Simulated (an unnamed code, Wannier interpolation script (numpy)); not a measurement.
# VRu: Hall response at cheaper and tighter settings, part 2 of 3

Cheaper and tighter settings are run for VRu. Which results move, and what do they cost?

unnamed code; PBE, plane waves, spinors with spin–orbit coupling; Wannier interpolation.

So far, spin Hall conductivity: step 4 (sums over the zone) -66.

### Step 7. Interpolation on dense meshes

Level of this step: Wannier interpolation of PBE plane-wave DFT on spinors with spin-orbit coupling, norm-conserving fully relativistic potentials; rigid bands, intrinsic parts; majority spin along the axis (Wannier interpolation script (numpy)).

The script again builds its own model from the overlaps and sums it.

Contents of berry.in:

```
seed = w
model = projections
fermi_energy = 20.77523
temperature = 100
threads = 2
electrons = 13
moments = -0.000 -0.000 0.339  0.000 -0.000 -0.014
meshes = 15 15 15  35 35 35  50 50 50
reduce_mesh = true
outer_window = 12.68 64.04
frozen_window = 12.68 23.78
subspace_iterations = 15
spread_steps = 150
start = atomic
l_leaves_out = 2 5  # p shells of the metals
broadening = 0.2
plane = -0.5 -0.0 -0.5  1 0 0  0 0 1
plane_points = 61
node_window = 0.2
node_mesh = 14
tight_binding_limit = true
bands_file = bands.tsv
path = 0 0 0  0 0.5 0  0.5 0.5 0  0 0 0  0 0 0.5  0 0.5 0.5
check_window = 1.5
```

Launch:

```sh
$ python berry.py berry.in
```

Numbers of over 12 decimals in the logs are rounded to 6 here.

Log:

```text
Wannier interpolation of Berry-phase quantities

 bands 86, functions 36, k-points 125 (5 5 5), neighbours 6
 states in the outer window: 64 to 69; frozen: 20 to 24
 subspace: Omega_I = 27.4292 A^2 after 15 iterations; least singular value of the projections 3.63e-02; spread descent 49 steps; share on the trial orbitals 0.9874
 total spread 44.2331 A^2
   n      centre (A)                     spread (A^2)
   1    1.4720    1.4720    1.5630     1.5393
   2    1.4720    1.4720    1.5630     1.5381
   3    1.4720    1.4720    1.5630     1.9148
   4    1.4720    1.4720    1.5630     1.9206
   5    1.4720    1.4720    1.5630     1.8856
   6    1.4720    1.4720    1.5630     1.8987
[...]
sums are averaged over 16 operations of the point group (8 with time reversal)
 Fermi level of the model for 13 electrons at 100 K: 20.7918 eV (+17 meV from the typed one)

 bands on the path within 1.5 eV of the Fermi level: miss against the run's own, r.m.s. 17.4 meV, largest 141 meV (1215 levels)
 model ready after 19 s

 anomalous Hall conductivity at the Fermi level (S/cm)
   mesh            T = 0: yz          zx          xy    |  T: yz          zx          xy       seconds   points summed
   15   15   15          0.0         0.0     -1171.9  |         0.0         0.0     -2555.1       5.7      3375
   35   35   35          0.0         0.0     -1431.4  |         0.0         0.0      -757.0       8.0      5000
   50   50   50          0.0         0.0      -325.6  |         0.0         0.0      -328.0      25.4     15750
 mesh 15 15 15: spin Hall z:xy x:yz y:zx     512.5    -327.9      41.0; orbital    4477.5    3584.4    3126.0; Nernst   0.000   0.000  25.465
 mesh 35 35 35: spin Hall z:xy x:yz y:zx     287.6    -127.5      -4.6; orbital    4299.6    3768.7    3385.2; Nernst   0.000   0.000  -0.505
 mesh 50 50 50: spin Hall z:xy x:yz y:zx     184.7    -372.3    -136.1; orbital    4318.2    3776.4    3337.9; Nernst   0.000   0.000   1.779
 without the off-diagonal position elements, mesh 35 35 35, at T:         0.0         0.0      -757.0
 largest part removed by the averaging on the shifted mesh 15 15 15 (noise of model and mesh): ahc 253, shc 638, ohc 1124

 at the Fermi level, T = 100 K: states below 13.001, density of states 3.587 /eV a cell
 anomalous Nernst conductivity yz zx xy (A/(m K)):     0.000     0.000     1.779
 plasma energies xx yy zz (eV):    6.322    6.322    5.445
 spin moment of the model (muB):    0.000    0.000    0.430
 orbital moment about the atoms (muB):   0.0000   0.0000  -0.0051
 spin Hall conductivity ((hbar/e) S/cm); rows current, columns field
   x         0.0        0.0        0.0
             0.0        0.0     -372.3
             0.0      136.1        0.0
   y         0.0        0.0      372.3
             0.0        0.0        0.0
          -136.1        0.0        0.0
   z         0.0      184.7        0.0
          -184.7        0.0        0.0
             0.0        0.0        0.0
 orbital (atom-centred) Hall conductivity ((hbar/e) S/cm); rows current, columns field
   x         0.0        0.0        0.0
             0.0        0.0     3776.4
             0.0    -3337.9        0.0
   y         0.0        0.0    -3776.4
             0.0        0.0        0.0
          3337.9        0.0        0.0
   z         0.0     4318.2        0.0
         -4318.2        0.0        0.0
             0.0        0.0        0.0
[...]
curvature map on 61 x 61 points: largest |Omega| x y z (A^2)      164.8        0.0      153.8

 touching points of neighbouring bands within 0.2 eV: 40 found (19 s; the search isn't exhaustive)
    k (fractional)              lower band  E-EF (eV)  Chern number
   0.2176  -0.1422  -0.5000       13      -0.073 line or unresolved
  -0.1422   0.2176  -0.5000       13      -0.073 line or unresolved
  -0.1949   0.4303   0.1524       13      -0.044 line or unresolved
   0.4303  -0.1949   0.1524       13      -0.044 line or unresolved
  -0.1168   0.2263   0.5000       15       0.083 line or unresolved
   0.2263  -0.1168   0.5000       15       0.083 line or unresolved
   0.2924   0.0000   0.2292       14      -0.047 line or unresolved
   0.0000   0.2924   0.2292       14      -0.047 line or unresolved
   0.1843  -0.5000  -0.1619       13      -0.133 line or unresolved
  -0.5000   0.1843  -0.1619       13      -0.133 line or unresolved
   0.4800   0.1963   0.0000       14      -0.005 line or unresolved
   0.1963   0.4800   0.0000       14      -0.005 line or unresolved
  -0.0508  -0.0172   0.5000       16       0.058 line or unresolved
  -0.1843   0.5000  -0.1619       13      -0.133 line or unresolved
   0.5000  -0.1843  -0.1619       13      -0.133 line or unresolved
  -0.2924   0.0000   0.2292       14      -0.047 line or unresolved
   0.0000  -0.2924   0.2292       14      -0.047 line or unresolved
  -0.1870  -0.2120  -0.5000       13       0.086 line or unresolved
  -0.1843   0.5000   0.1619       13      -0.133 line or unresolved
   0.5000  -0.1843   0.1619       13      -0.133 line or unresolved
  -0.1879   0.0000  -0.2322       14       0.100 line or unresolved
   0.0000  -0.1879  -0.2322       14       0.100 line or unresolved
  -0.1299  -0.3476   0.0000       15      -0.048 line or unresolved
  -0.3476  -0.1299   0.0000       15      -0.048 line or unresolved
   0.0000  -0.1879   0.2322       14       0.100 line or unresolved
  -0.1879   0.0000   0.2322       14       0.100 line or unresolved
   0.1417   0.2177   0.5000       13      -0.075 line or unresolved
   0.2177   0.1417   0.5000       13      -0.075 line or unresolved
  -0.2694  -0.1273   0.0000       13      -0.117 line or unresolved
  -0.1273  -0.2694   0.0000       13      -0.117 line or unresolved
  -0.4303  -0.1949   0.1524       13      -0.044 line or unresolved
  -0.1949  -0.4303   0.1524       13      -0.044 line or unresolved
   0.0000   0.5000  -0.2916       15       0.179 line or unresolved
   0.5000   0.0000  -0.2916       15       0.179 line or unresolved
  -0.1949  -0.4303  -0.1524       13      -0.044 line or unresolved
  -0.4303  -0.1949  -0.1524       13      -0.044 line or unresolved
   0.1615  -0.2754   0.0000       15       0.167 line or unresolved
  -0.2754   0.1615   0.0000       15       0.167 line or unresolved
   0.1589  -0.4953  -0.5000       12      -0.199 line or unresolved
  -0.4953   0.1589  -0.5000       12      -0.199 line or unresolved

 done after 90 s
```

Wall time 91 s (2 threads of Arm Neoverse V1, shared host); peak memory 0.57 GiB; 2.3 min of CPU time.

The model follows the run's bands within 1.5 eV of the Fermi energy to 17 meV r.m.s. and 141 meV at worst, inside the 50 and 400 meV that were set as limits.

On the meshes from coarse to fine the Hall conductivity along the spin axis at 100 K reads -2555, -757 and -328 S/cm. The last step changes it by about 131 %, so the sum is not converged.

On the meshes from coarse to fine the spin Hall component z:xy at 100 K reads 512, 288 and 185 (hbar/e) S/cm. The last step changes it by about 56 %, so the sum is not converged.

### Step 8. Self-consistent run, the unnamed code

The chain is run anew with the cutoff, the self-consistent mesh, the Wannier mesh and the top of the frozen window raised together, so their effects aren't told apart.

Starting order: parallel moments, majority spin along (0.00, 0.00, 1.00).

Contents of input.yaml:

```yaml
crystal:
  lattice:
    - [2.944, 0.0, 0.0]
    - [0.0, 2.944, 0.0]
    - [0.0, 0.0, 3.126]
  atoms:
    - { symbol: V, position: [0.5, 0.5, 0.5], spin: 1.5, spin_axis: [0.0, 0.0, 1.0] }
    - { symbol: Ru, position: [0.0, 0.0, 0.0], spin: 1.5, spin_axis: [0.0, 0.0, 1.0] }
kpoints:
  mp_grid: { grid: [9, 9, 9] }
  band_path:
    path:
      - [0.0, 0.0, 0.0]
      - [0.0, 0.5, 0.0]
      - [0.5, 0.5, 0.0]
      - [0.0, 0.0, 0.0]
      - [0.0, 0.0, 0.5]
      - [0.0, 0.5, 0.5]
    npoints: 15
scf:
  occupations: { method: fermi_dirac, width: 0.05 }
  n_extra_bands: 25
  max_iter: 120
hamiltonian:
  xc: pbe
  pseudopotentials: { kind: nc_fr }
magnetization:
  noncollinear: true
  spin_orbit: true
basis:
  ecutwfc: 1140.0
output:
  write_bands: true
  eigenvalues: true
checkpoint:
  write: ck
```

Launch:

```sh
$ dft run input.yaml --threads 2 --pin off --max-ram 5120MiB --backend cpu --events-out ev --progress --plain --runs-dir out
```

Log:

```text
[...]
Crystal: 2 atoms, lattice volume = 27.093 Å³
Basis set: ecut = 1140 eV, 2333 PW (Γ)
Bands: 54, of which v1, the nominal top of the filled ones, is band 29 counted from 1 (28 counted from 0)
Symmetry: 8 space group operations + 8 with time reversal
[...]
k-points: 75 of 729 (time reversal used)
[...]
k-point 0: bands = [... 25 lower, 18.7446, 19.0997, 19.2230, 20.9972, 21.3939, 21.5931, 21.9212, 22.7745, ... 21 higher]
  k-point 1: bands = [... 25 lower, 18.7471, 19.1805, 19.3000, 20.7870, 21.1824, 21.6210, 21.9476, 22.4857, ... 21 higher]
  k-point 2: bands = [... 25 lower, 18.7636, 19.4158, 19.5176, 20.2215, 20.6168, 21.6835, 21.6975, 21.7947, ... 21 higher]
  k-point 74: bands = [... 25 lower, 18.6535, 18.9033, 19.0191, 20.9412, 21.0201, 21.3869, 21.4646, 22.0223, ... 21 higher]
[key lines of the parts left out:]
SCF converged after 21 iterations
Magnetization: |M| = 0.6193 μB,  M = (-0.0000, -0.0000, +0.6193) μB
Free energy (F): -4759.119304 eV
Fermi energy:    20.765609 eV
```

Elapsed: 2.5 min, on 2 threads; peak memory 0.81 GiB; 4.9 min of CPU time.

Numbers from this step:

- Fermi energy: 20.77 eV
- magnetization: 0.6193 μB

The largest moment ends at 0.54 μB, far under the largest typed one.

Against the run before, the free energy moves by -42 meV an atom.

### Step 9. Overlaps and projections

The Wannier step is made anew for this run.

Trial orbitals: V 4s, V 4p, V 3d, Ru 5s, Ru 5p and Ru 4d (36 spinor functions). The windows are counted from the Fermi energy of the run before: outer to 43.8 eV above it, frozen to 4.0 eV.

input.yaml, the sections that differ from step 8:

```yaml
kpoints:
  mp_grid: { grid: [9, 9, 9] }
checkpoint:
  read: ck
  post_process_only: true
output:
  wannier:
    kmesh: [6, 6, 6]
    projections:
      - { species: V, l: s, shell: 4 }
      - { species: V, l: p, shell: 4 }
      - { species: V, l: d, shell: 3 }
      - { species: Ru, l: s, shell: 5 }
      - { species: Ru, l: p, shell: 5 }
      - { species: Ru, l: d, shell: 4 }
    seedname: w
    disentanglement:
      window: [12.66, 64.55]
      frozen_window: [12.66, 24.77]
      conv_tol: 1.0e-07
      mix: 1.0
    minimise: true
    conv_tol: 1.0e-05
    max_iter: 1500
    write_tb: true
    ahc: { kmesh: [18, 18, 18], sigma_tolerance_s_per_cm: 25.0 }
# crystal, scf, hamiltonian, magnetization, basis: as in step 8
```

Log:

```text
[...]
V: the file doesn't list 4p, so it is added from the neutral free atom
Ru: the file doesn't list 5p, so it is added from the neutral free atom
[...]
Crystal: 2 atoms, lattice volume = 27.093 Å³
Basis set: ecut = 1140 eV, 2333 PW (Γ)
Bands: 54, of which v1, the nominal top of the filled ones, is band 29 counted from 1 (28 counted from 0)
Symmetry: 8 space group operations + 8 with time reversal
[...]
k-point 0: bands = [... 25 lower, 18.7446, 19.0997, 19.2230, 20.9972, 21.3939, 21.5931, 21.9212, 22.7745, ... 21 higher]
  k-point 1: bands = [... 25 lower, 18.7471, 19.1805, 19.3000, 20.7870, 21.1824, 21.6210, 21.9476, 22.4857, ... 21 higher]
  k-point 2: bands = [... 25 lower, 18.7636, 19.4158, 19.5176, 20.2215, 20.6168, 21.6835, 21.6975, 21.7947, ... 21 higher]
  k-point 74: bands = [... 25 lower, 18.6535, 18.9033, 19.0191, 20.9412, 21.0201, 21.3869, 21.4646, 22.0223, ... 21 higher]
[...]
[key lines of the parts left out:]
Magnetization: |M| = 0.6193 μB,  M = (-0.0000, -0.0000, +0.6193) μB
Free energy (F): -4759.119304 eV
Fermi energy:    20.765609 eV
```

The job ended after 8.2 min (2 threads; peak memory 2.9 GiB).

Read from the output:

| Item | Value |
| --- | --- |
| gauge-invariant spread | 27.98 Å² |
| total spread | 33.79 Å² |
| line searches of the spread | 33 |
| subspace iterations | 125 |
| mean miss of frozen states between mesh points | 0.001641 eV |

The run warns that some states missed the solver's threshold; the test on the path below shows whether that reached the model.

(Part 2 of 3 ends here.)

[Logs and program files are shortened in this print: banners, set-up blocks, solver, clock and traceback lines can be left out without a mark of their own.]

[Logs are printed without paths, hosts, clocks, repeated set-up lines and the standing remarks that a program may print on its own settings, such as how far it seeks lower states.]

[Hosts, paths, dates, database ids (printed as entryN), source tags and the programs' standing remarks are cut or masked in the printed files.]

[Where a cell is said to come from a database of computed structures, the database is the Materials Project.]

[Lattice constants of own cells that a recipe calls measured were typed without a cited source.]
